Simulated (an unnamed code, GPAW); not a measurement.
## Sr3SiS (model structure): what the settings do to the optical spectrum

Settings are changed, step by step, from a base run on Sr3SiS (model structure). The cell was made here by substitution or stacking, whether or not such a phase is known. It was built so: All O replaced by S and Sn replaced by Si in the Pm-3m structure of Sr3SnO. The cell is first relaxed with the unnamed code.

Program: GPAW 26.7.0. Level of theory: DFT, revPBE, plane-wave PAW (GPAW data sets), scalar-relativistic, RPA, optical limit. Results are calculated unless marked as measured.

Report form: the programs' logs are mostly left out.

## 1. Set-up

It takes space group Pm-3m (No. 221, cubic). The conventional cell has a = 5.184 Å, b = 5.184 Å, c = 5.184 Å, α = 90.00°, β = 90.00°, γ = 90.00°. Nearest to Sr lie 2 S at 2.59 Å and 8 Sr at 3.67 Å and 4 Si at 3.67 Å. Nearest to S lie 6 Sr at 2.59 Å. Nearest to Si lie 12 Sr at 3.67 Å. All O replaced by S and Sn replaced by Si in the Pm-3m structure of Sr3SnO. Farther neighbours and most contacts between anions are not listed.

## 2. Relaxation

The structure was built or cut out here, so it is relaxed before any spectrum is computed.

This step: DFT, revPBE, plane-wave PAW, default files, scalar-relativistic, relaxation (unnamed code).

File input.yaml:

```yaml
crystal:
  lattice:
    - [5.18416203, 0.0, 0.0]
    - [0.0, 5.18416203, 0.0]
    - [0.0, 0.0, 5.18416203]
  atoms:
    - { symbol: Sr, position: [0.5, 0.5, 0.0] }
    - { symbol: Sr, position: [0.5, 0.0, 0.5] }
    - { symbol: Sr, position: [0.0, 0.5, 0.5] }
    - { symbol: S, position: [0.5, 0.5, 0.5] }
    - { symbol: Si, position: [0.0, 0.0, 0.0] }
kpoints:
  mp_grid: { grid: [5, 5, 5] }
scf:
  occupations: { method: fermi_dirac, width: 0.05 }
hamiltonian:
  xc: revpbe
output:
  forces: true
  stress: true
relax:
  f_tol: 0.02
  max_steps: 50
  cell: {}
```

Started as:

```console
$ dft run input.yaml --threads 1 --pin off --max-ram 4096MiB --backend cpu --events-out ev --progress --plain --runs-dir out
```

Elapsed: 17 s, on 1 thread of Arm Neoverse V1, shared host; peak memory 0.45 GiB.

The steps of the relaxation:

| step | energy less that of the first step (eV) | largest force component (eV/Å) | pressure (GPa) | volume (Å³) |
| --- | --- | --- | --- | --- |
| 1 | 0.0000 | 0.0000 | 13.29 | 139.33 |
| 2 | -1.1052 | 0.0000 | 4.28 | 160.71 |
| 3 | -1.3109 | 0.0000 | 1.16 | 173.32 |
| 4 | -1.3326 | 0.0000 | 0.20 | 178.55 |
| 5 | -1.3332 | 0.0000 | 0.00 | 179.72 |
| 6* | -1.3370 | 0.0000 | 0.02 | 179.72 |

Relaxation steps marked * repeat the geometry before them on a plane-wave basis chosen anew for their cell, so energy and pressure can jump there.

Forces are held to the 48 operations that the run works with; a distortion that breaks them can't arise in this run.

```
conventional cell, symmetrised  before  after   change
                         a (Å)   5.184  5.643   +8.9 %
                         b (Å)   5.184  5.643   +8.9 %
                         c (Å)   5.184  5.643   +8.9 %
              volume (Å³/atom)   27.87  35.94  +29.0 %
```

Final coordinates:

```xyz
5
Lattice="5.6433 0.0000 0.0000 0.0000 5.6433 0.0000 0.0000 0.0000 5.6433" Properties=species:S:1:pos:R:3 pbc="T T T"
Sr    2.8216    2.8216    0.0000
Sr    2.8216    0.0000    2.8216
Sr    0.0000    2.8216    2.8216
S     2.8216    2.8216    2.8216
Si    0.0000    0.0000    0.0000
```

The relaxation ends with a pressure of 0.02 GPa.

## 3. Ground state

First the ground state: is it a metal or has it a gap?

This step: DFT, revPBE, plane-wave PAW (GPAW data sets), scalar-relativistic, ground state (GPAW 26.7.0).

File gs.py:

```python
from ase import Atoms
from ase.dft.bandgap import bandgap
from gpaw import GPAW, PW, FermiDirac

atoms = Atoms(['Sr', 'Sr', 'Sr', 'S', 'Si'],
              cell=[[5.643286949200, 0.000000000000, 0.000000000000],
                    [0.000000000000, 5.643286949200, 0.000000000000],
                    [0.000000000000, 0.000000000000, 5.643286949200]],
              scaled_positions=[[0.500000000000, 0.500000000000, 0.000000000000],
                                [0.500000000000, 0.000000000000, 0.500000000000],
                                [1.000000000000, 0.500000000000, 0.500000000000],
                                [0.500000000000, 0.500000000000, 0.500000000000],
                                [0.000000000000, 1.000000000000, 0.000000000000]],
              pbc=[True, True, True])
atoms.calc = GPAW(mode=PW(500), xc='revPBE', kpts={'size': (4, 4, 4), 'gamma': True},
                  occupations=FermiDirac(0.05), maxiter=150, txt='gs.txt')
print('energy (eV)', atoms.get_potential_energy())
print('Fermi level (eV)', atoms.calc.get_fermi_level())
print('valence electrons', atoms.calc.get_number_of_electrons())
print('gap (eV)', bandgap(atoms.calc, output=None)[0])
print('direct gap (eV)', bandgap(atoms.calc, direct=True, output=None)[0])
atoms.calc.write('gs.gpw')
```

Started as:

```console
$ OMP_NUM_THREADS=1 python gs.py
```

Read-outs, printed or worked out from the files:

| Item | Value |
| --- | --- |
| energy | -17.16 eV |
| Fermi energy | 4.849 eV |
| electrons | 40 |

There are states at the Fermi level within the smearing, so the occupations stay smeared and the carriers get a Drude term.

## 4. Bands for the response

The response needs many more empty bands than the density does.

This step: DFT, revPBE, plane-wave PAW (GPAW data sets), scalar-relativistic, bands at fixed density (GPAW 26.7.0).

File nscf.py:

```python
from ase.dft.bandgap import bandgap
from gpaw import GPAW, FermiDirac

calc = GPAW('gs.gpw').fixed_density(kpts={'size': (6, 6, 6), 'gamma': True}, nbands=83, convergence={'bands': 77},
                                    occupations=FermiDirac(0.05), txt='nscf.txt')
print('gap (eV)', bandgap(calc, output=None)[0])
print('direct gap (eV)', bandgap(calc, direct=True, output=None)[0])
print('top band over the Fermi level (eV)', min(calc.get_eigenvalues(kpt=k)[76] for k in range(len(calc.get_ibz_k_points()))) - calc.get_fermi_level())
calc.write('full.gpw', mode='all')
```

Started as:

```console
$ OMP_NUM_THREADS=1 python nscf.py
```

## 5. Dielectric function, RPA

Transitions between filled and empty bands, summed over the zone, give the optical response, so mesh, band count and broadening shape it.

The induced potential is part of this response.

This step: DFT, revPBE, plane-wave PAW (GPAW data sets), scalar-relativistic, RPA, optical limit (GPAW 26.7.0).

File df.py:

```python
from gpaw.response.df import DielectricFunction

df = DielectricFunction('full.gpw', frequencies={'type': 'nonlinear', 'domega0': 0.03, 'omega2': 8},
                        ecut=50,
                        eta=0.1,
                        nbands=77,
                        rate=0.1,
                        txt='df.txt')
for direction in ['x']:
    df.get_dielectric_function(xc='RPA', direction=direction, filename=f'df_{direction}.csv')
```

Started as:

```console
$ OMP_NUM_THREADS=1 python df.py
```

Read-outs, printed or worked out from the files:

* centre of weight of the strongest loss peak in the window: 12.12 eV

The Im ε, E ∥ x has structure finer than the step of the table below, so its rows give means over 1 eV, whole bins alone (the curve runs from 0.305 to 18.7 eV). Peaks (eV: height): 0.6: 24.2, 1.3: 12.0, 1.9: 11.7, 2.4: 11.6.

Sum at mesh points, not converged in k. The Im ε, E ∥ x by photon energy; means over each step:

| photon energy (eV) | Im ε, E ∥ x |
| --- | --- |
| 1 | 13.2 |
| 2 | 10.1 |
| 3 | 7.27 |
| 4 | 3.51 |
| 5 | 3.29 |
| 6 | 1.44 |
| 7 | 1.48 |
| 8 | 2.11 |
| 9 | 1.70 |
| 10 | 0.877 |
| 11 | 0.644 |
| 12 | 0.529 |
| 13 | 0.293 |
| 14 | 0.275 |
| 15 | 0.242 |
| 16 | 0.243 |
| 17 | 0.343 |
| 18 | 0.260 |

## 6. Tetrahedron sum

Another way to do the sum over the zone.

Changes to df.py since step 5:

```diff
@@ -6,2 +6,3 @@
                         nbands=77,
+                        integrationmode='tetrahedron integration',
                         rate=0.1,
```

Started as:

```console
$ OMP_NUM_THREADS=1 python df.py
```

This step gave:

```
centre of weight of the strongest loss peak in the window : 13.59 eV
```

The tetrahedron sum gives smoother curves; where it departs from the point sum, at least one of the two isn't converged on this mesh.

The Im ε has structure finer than the step of the table below, so its rows give means over 1 eV, whole bins alone (the curve runs from 0.305 to 18.7 eV). Peaks (eV: height): base run 0.6: 24.2, 1.3: 12.0, 1.9: 11.7, 2.4: 11.6; tetrahedron sum 0.4: 288.

The runs together. The Im ε by photon energy; means over each step:

| photon energy (eV) | base run | tetrahedron sum |
| --- | --- | --- |
| 1 | 13.2 | 120 |
| 2 | 10.1 | 22.0 |
| 3 | 7.27 | 8.29 |
| 4 | 3.51 | 3.86 |
| 5 | 3.29 | 3.40 |
| 6 | 1.44 | 1.59 |
| 7 | 1.48 | 1.49 |
| 8 | 2.11 | 2.15 |
| 9 | 1.70 | 1.69 |
| 10 | 0.877 | 0.971 |
| 11 | 0.644 | 0.704 |
| 12 | 0.529 | 0.555 |
| 13 | 0.293 | 0.310 |
| 14 | 0.275 | 0.282 |
| 15 | 0.242 | 0.247 |
| 16 | 0.243 | 0.259 |
| 17 | 0.343 | 0.325 |
| 18 | 0.260 | 0.265 |

The centre of weight of the strongest loss peak goes from 12.1 to 13.6 eV.

## 7. Carrier damping, 0.01 eV

The Drude term's damping is changed.

Changes to df.py since step 6:

```diff
@@ -6,4 +6,3 @@
                         nbands=77,
-                        integrationmode='tetrahedron integration',
-                        rate=0.1,
+                        rate=0.01,
                         txt='df.txt')
```

Started as:

```console
$ OMP_NUM_THREADS=1 python df.py
```

Numbers from this step:

* centre of weight of the strongest loss peak in the window: 12.12 eV

The Im ε has structure finer than the step of the table below, so its rows give means over 0.5 eV, whole bins alone (the curve runs from 0.305 to 18.7 eV). Peaks (eV: height): base run 0.62: 24.2, 1.35: 12.0, 1.91: 11.7, 2.43: 11.6; carrier damping, 0.01 eV 0.62: 24.2, 1.35: 12.0, 1.91: 11.7, 2.43: 11.6.

The runs together. Im ε against photon energy; means over each step:

```
photon energy (eV)  base run  carrier damping, 0.01 eV
               1.0      10.6                      10.6
               1.5      10.5                      10.5
               2.0      10.1                      10.1
               2.5      10.8                      10.8
               3.0      6.79                      6.79
               3.5      4.10                      4.10
               4.0      3.65                      3.65
               4.5      3.50                      3.50
               5.0      3.44                      3.44
               5.5      2.13                      2.13
               6.0      1.34                      1.34
               6.5      1.33                      1.33
               7.0      1.27                      1.27
               7.5      2.32                      2.32
               8.0      2.08                      2.08
               8.5      1.74                      1.74
               9.0      1.74                      1.74
               9.5      1.28                      1.28
              10.0     0.843                     0.843
              10.5     0.672                     0.672
              11.0     0.575                     0.575
              11.5     0.864                     0.864
              12.0     0.450                     0.450
              12.5     0.335                     0.335
              13.0     0.293                     0.293
              13.5     0.258                     0.258
              14.0     0.296                     0.296
              14.5     0.250                     0.250
              15.0     0.252                     0.252
              15.5     0.207                     0.207
              16.0     0.258                     0.258
              16.5     0.281                     0.281
              17.0     0.335                     0.335
              17.5     0.350                     0.350
              18.0     0.242                     0.242
```

The centre of weight of the strongest loss peak stays at 12.1 eV.

## 8. One more variant

In this try the input is made faulty on purpose, to show what that does.

Changes to df.py since step 7:

```diff
@@ -5,4 +5,4 @@
                         eta=0.1,
-                        nbands=77,
-                        rate=0.01,
+                        nbands=137,
+                        rate=0.1,
                         txt='df.txt')
```

Started as:

```console
$ OMP_NUM_THREADS=1 python df.py
```

The run ended with an error.

The fault put into the input: more bands than the ground-state file holds.

The base run's input doesn't have this fault.

## 9. Local-field cutoff, 130 eV

Local fields come from the short-wavelength part of the response; the cutoff sets how many plane waves describe it.

Changes to df.py since step 8:

```diff
@@ -3,5 +3,5 @@
 df = DielectricFunction('full.gpw', frequencies={'type': 'nonlinear', 'domega0': 0.03, 'omega2': 8},
-                        ecut=50,
+                        ecut=130,
                         eta=0.1,
-                        nbands=137,
+                        nbands=77,
                         rate=0.1,
```

Started as:

```console
$ OMP_NUM_THREADS=1 python df.py
```

Numbers from this step:

- centre of weight of the strongest loss peak in the window: 12.17 eV

The Im ε has structure finer than the step of the table below, so its rows give means over 1 eV, whole bins alone (the curve runs from 0.305 to 18.7 eV). Peaks (eV: height): base run 0.6: 24.2, 1.3: 12.0, 1.9: 11.7, 2.4: 11.6; local-field cutoff, 130 eV 0.6: 24.2, 1.3: 11.9, 1.9: 11.7, 2.4: 11.5.

The runs together. Table of Im ε by photon energy; means over each step:

```csv
photon energy (eV),base run,"local-field cutoff, 130 eV"
1,13.2,13.2
2,10.1,10.1
3,7.27,7.26
4,3.51,3.48
5,3.29,3.27
6,1.44,1.43
7,1.48,1.42
8,2.11,2.01
9,1.70,1.69
10,0.877,0.892
11,0.644,0.631
12,0.529,0.576
13,0.293,0.297
14,0.275,0.284
15,0.242,0.240
16,0.243,0.235
17,0.343,0.330
18,0.260,0.267
```

The centre of weight of the strongest loss peak goes from 12.1 to 12.2 eV.

## 10. Result

Missteps, static runs and runs along another axis are left out of this table.

The series side by side:

| no. | run | centre of weight of the strongest loss peak in the window (eV) |
| --- | --- | --- |
| 1 | dielectric function, RPA | 12.12 |
| 2 | tetrahedron sum | 13.59 |
| 3 | carrier damping, 0.01 eV | 12.12 |
| 4 | local-field cutoff, 130 eV | 12.17 |

## 11. Results

```
centre of weight of the strongest loss peak in the window, first axis : 12.1 eV
```

What this shows: The centre of weight of the loss peak, missteps apart, moves most in “tetrahedron sum” (+12 %). It changes by under 1 % in “local-field cutoff, 130 eV” and “carrier damping, 0.01 eV”. The carriers' damping of 0.1 eV is typed, not computed; it shapes the response at the lowest energies. The curves end at 19 eV, about where the summed bands run out. The cell grew by 29 % in the relaxation, which can come from the guessed start or, where layers or molecules are weakly bound, from the missing dispersion term; a larger cell lowers ε. GPAW's carrier term has the form −ωp²/(ω + i·rate)², which damps like twice the rate and fails at low energy, so the curves leave the lowest energies out. In the base run the sum runs over mesh points 0.19 Å⁻¹ apart with no interpolation, so peaks are partly noise of the mesh, and the Drude plasma energy, a sum over the Fermi surface, isn't converged.

[Machine, clock and banner lines and Python warnings are left out of the logs.]

[Logs are printed without paths, hosts, clocks, repeated set-up lines and the standing remarks that a program may print on its own settings, such as how far it seeks lower states.]

[Hosts, paths, dates, database ids (printed as entryN), source tags and the programs' standing remarks are cut or masked in the printed files.]
